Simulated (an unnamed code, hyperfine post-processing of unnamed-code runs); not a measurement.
# Where the muon stops in BaBrF, part 2 of 2

Aim: the sites at which an implanted muon comes to rest in BaBrF, and what a muon-spin experiment would see there. The muon is a hydrogen atom in the runs.

unnamed code; PBE.

So far. Step 3 (Start at (0.001, 0.497, 0.006), neutral cell): Nearest to the muon at the end: Br 2.41 Å, Br 2.45 Å, Ba 2.79 Å, Ba 2.79 Å, Br 2.83 Å, Br 2.83 Å. The cell keeps 1.00 μB; muon coupling A_iso 3665 MHz. Step 4 (Start at (0.523, 0.464, 0.181), cell charge +1): Nearest to the muon at the end: Br 1.72 Å, Br 1.72 Å, Ba 2.90 Å, Ba 2.90 Å, Br 3.69 Å, Br 3.69 Å. The second moment of the nuclear dipoles gives a zero-field width Δ of 0.288 μs⁻¹.

## 5. Start at (0.580, 0.498, 0.167), neutral cell

Level of this step: DFT, PBE, plane-wave PAW, PAW set soft_2, collinear spin, scalar-relativistic (unnamed code).

The electron is added to the relaxed positive state, to see whether it binds there.

File input.yaml:

```yaml
crystal:
  lattice:
    - [-4.508, 4.508, 0.0]
    - [0.0, 0.0, 7.441]
    - [9.016, 4.508, 0.0]
  atoms:
    - { symbol: Ba, position: [0.327340398, 0.8226641912, 0.1675105134] }
    - { symbol: Ba, position: [-0.0014812703, 0.8032992155, 0.5080520303] }
    - { symbol: Ba, position: [0.6580841874, 0.8036839895, 0.8268403911] }
    - { symbol: Ba, position: [0.8331440418, 0.1735313283, 0.1673798221] }
    - { symbol: Ba, position: [0.5021971316, 0.1925582089, 0.5079739565] }
    - { symbol: Ba, position: [0.1618547282, 0.192859041, 0.8268426971] }
    - { symbol: Br, position: [0.3571288586, 0.3691561524, 0.1679146421] }
    - { symbol: Br, position: [-0.0044701037, 0.3506570271, 0.4951027486] }
    - { symbol: Br, position: [0.6681411989, 0.3505365121, 0.8396029543] }
    - { symbol: Br, position: [0.8032445409, 0.6269736741, 0.16689391] }
    - { symbol: Br, position: [0.4922389346, 0.6456464818, 0.4952859833] }
    - { symbol: Br, position: [0.1648267778, 0.6455545535, 0.8398153488] }
    - { symbol: F, position: [0.1620710834, -0.0010372703, 0.3303548115] }
    - { symbol: F, position: [0.8305928464, -0.0015281491, 0.6679749217] }
    - { symbol: F, position: [0.4977045442, -0.0008624588, 0.0034924067] }
    - { symbol: F, position: [-0.00176329, -0.0028843368, 0.0044275205] }
    - { symbol: F, position: [0.6626744011, -0.0028687654, 0.331435185] }
    - { symbol: F, position: [0.3297765689, -0.0022432648, 0.6668252247] }
    - { symbol: H, position: [0.5801544222, 0.4980138699, 0.1673949322], spin: 0.8 }
magnetization:
  spin_polarized: true
kpoints:
  mp_grid: { grid: [2, 2, 1] }
scf:
  lower_state_search: "off"
  occupations: { method: fermi_dirac, width: 0.02 }
hamiltonian:
  xc: pbe
output:
  efg:
    contact_densities: true
    quadrupole_moments_barn: { Ba: 0.236, Br: 0.2579 }
  forces: true
# [... lines on directions and stored grids left out ...]
relax:
  f_tol: 0.03
  max_steps: 35
```

Launch:

```sh
dft run input.yaml --threads 2 --pin off --max-ram 5120MiB --backend cpu --events-out ev --progress --plain --runs-dir out
```

Numbers of over 12 decimals in the logs are rounded to 6 here.

Log:

```text
[...]
Crystal: 19 atoms, lattice volume = 453.649 Å³
Basis set: ecut = 420 eV, 8861 PW (Γ), exchange–correlation on 90×100×144 points (8 copies of the dense FFT grid, shifted against one another)
Bands: 92, of which v1, the nominal top of the filled ones, is band 73 counted from 1 (72 counted from 0)
Symmetry: 1 space group operations
[...]
k-points: 4
[...]
Starting moments: Σ|m| = 0.8 μB on 1 of 19 sites
[...]
SCF iter   1: F=—  HF=-57335.707126 eV  |F-HF|=—  |Δ(HF+E_count)|=         —  Δρ=1.06e-1 (↑1.06e-1 ↓1.06e-1)  dr2=2.28e2  dr2_m=8.78e-2  M=0.500 μB ∫|m|=0.624 μB  β_m=0.30  ethr=3.10e-3  ⟨swp⟩=11.4  Hψ=4441  notcnv=0  defer=19
[...]
- { symbol: Ba, position: [0.00122945, 0.803789, 0.509514] }
    - { symbol: Ba, position: [0.663537, 0.800461, 0.843125] }
    - { symbol: Ba, position: [0.836523, 0.185729, 0.176316] }
    - { symbol: Ba, position: [0.501304, 0.187225, 0.509523] }
    - { symbol: Ba, position: [0.166069, 0.185696, 0.842769] }
    - { symbol: Br, position: [0.336387, 0.345111, 0.176417] }
    - { symbol: Br, position: [0.00128393, 0.345752, 0.509528] }
    - { symbol: Br, position: [0.666233, 0.345306, 0.842680] }
    - { symbol: Br, position: [0.854699, 0.640570, 0.185453] }
    - { symbol: Br, position: [0.501223, 0.641794, 0.509518] }
    - { symbol: Br, position: [0.147568, 0.640463, 0.833648] }
    - { symbol: F, position: [0.169862, -0.00361188, 0.342741] }
    - { symbol: F, position: [0.832648, -0.00362356, 0.676265] }
    - { symbol: F, position: [0.501238, -0.0068408, 0.00952656] }
    - { symbol: F, position: [0.00125818, -0.00819775, 0.00950326] }
    - { symbol: F, position: [0.668855, -0.00642133, 0.342028] }
    - { symbol: F, position: [0.333748, -0.0063665, 0.677131] }
    - { symbol: H, position: [0.500812, 0.576459, 0.00949913] }
[key lines of the parts left out:]
SCF converged after 7 iterations
Magnetization: 1.0000 μB (73.0000 up, 72.0000 down)
Free energy (F): -57299.380780 eV
Fermi energy:    7.153600 eV
```

The job ended after 4.5 min (2 threads of Arm Neoverse V1, shared host; peak memory 1.1 GiB).

Step by step:

```
step  energy less that of the first step (eV)  largest force component (eV/Å)
   1                                   0.0000                          1.0748
   2                                  -0.6570                          0.8675
   3                                  -1.1803                          0.2955
   4                                  -1.2496                          0.1632
   5                                  -1.2330                          0.2707
   6                                  -1.2817                          0.0313
   7                                  -1.2833                          0.0275
   8                                  -1.2928                          0.1011
   9                                  -1.3208                          0.1679
  10                                  -1.3697                          0.1976
  11                                  -1.4280                          0.1957
  12                                  -1.4955                          0.1629
  13                                  -1.5381                          0.1039
  14                                  -1.5625                          0.0478
  15                                  -1.5704                          0.0603
  16                                  -1.5742                          0.0476
  17                                  -1.5838                          0.0531
  18                                  -1.5869                          0.0185
  19                                  -1.5869                          0.0185
  20                                  -1.5861                          0.0304
  21                                  -1.5873                          0.0062
```

Relaxation steps 5, 20 were tried and not accepted.

The atoms that moved most (Å):

```
atom      dx      dy      dz  length
 H19  -1.066  -1.069   0.584   1.619
Br10  -0.065   0.316   0.101   0.338
 Br7   0.170  -0.055  -0.179   0.253
 Ba1   0.023   0.090  -0.166   0.190
 Ba6   0.125   0.091  -0.053   0.163
 Ba3   0.122   0.098  -0.024   0.158
 Br8   0.104   0.091  -0.037   0.143
Br11   0.088   0.105  -0.029   0.140
```

The relaxed structure:

```xyz
19
Lattice="-4.5080 4.5080 0.0000 0.0000 0.0000 7.4410 9.0160 4.5080 0.0000" Properties=species:S:1:pos:R:3 pbc="T T T"
Ba    0.0581    2.3212    5.9559
Ba    4.5882    2.3024    5.9810
Ba    4.6104    6.7920    5.9562
Ba   -2.1814    4.5659    1.3820
Ba    2.3340    4.5568    1.3931
Ba    6.8498    4.5478    1.3818
Br    0.0741    2.3117    2.5680
Br    4.5881    2.3027    2.5727
Br    4.5942    6.8022    2.5694
Br   -2.1809    4.6890    4.7665
Br    2.3343    4.5564    4.7756
Br    6.8509    4.4233    4.7657
F     2.3244    2.3108   -0.0269
F     2.3436    6.8022   -0.0270
F    -2.1737    2.3025   -0.0509
F     0.0800    0.0485   -0.0610
F     0.0685    4.5571   -0.0478
F     4.6005    4.5570   -0.0474
H    -2.1720    2.3005    4.2894
```

Nearest to the muon at the end: Br 2.43 Å, Br 2.44 Å, Ba 2.78 Å, Ba 2.79 Å, Br 2.83 Å, Br 2.83 Å. The cell keeps 1.00 μB; muon coupling A_iso 3666 MHz.

## 6. The sites together

```
start  cell charge  energy above the lowest of this charge (eV)  nearest atoms (Å)  A_iso (MHz)  Δ (μs⁻¹)
    1           +1                                         0.00   Br 1.72, Br 1.72            -     0.288
    1            0                                         0.00   Br 2.41, Br 2.45         3665         -
    2           +1                                         0.00   Br 1.72, Br 1.72            -     0.288
    2            0                                         0.00   Br 2.43, Br 2.44         3666         -
```

## 7. Summary of results

| Quantity | Value |
| --- | --- |
| lowest site found, positive muon | Br 1.72, Br 1.72 Å; Δ 0.288 μs⁻¹ |
| lowest site found, muonium | Br 2.43, Br 2.44 Å; A_iso 3666 MHz |

**Reading.** The positive muon sits between Br and Br, at 1.72 and 1.72 Å. The lowest neutral state keeps 82 % of free muonium's measured coupling (4463 MHz, which PBE overshoots by a few per cent), a compact atom in a cage. In zero field the polarisation of the positive muon would relax on a scale of 1/Δ = 3.5 μs. Free of nuclear spins, muonium would precess near 14 MHz per mT in a weak transverse field; couplings to neighbouring nuclei split and damp that line. Two starts end with the same nearest neighbours, probably on sites alike in the crystal; the cell's shape and the force tolerance can still part their energies a little. Only a few starting points were tried, so a lower site may exist. The muon is held at rest: its zero-point motion, several tenths of an eV, can reorder sites and changes contact couplings. A charged cell sits in a uniform background, and the muon's images lie only 6.4 Å apart, which can shift site energies by tenths of an eV. Semilocal functionals tend to spread the electron of a neutral centre too far.

[Logs are printed without paths, hosts, clocks, repeated set-up lines and the standing remarks that a program may print on its own settings, such as how far it seeks lower states.]

[Hosts, paths, dates, database ids (printed as entryN), source tags and the programs' standing remarks are cut or masked in the printed files.]
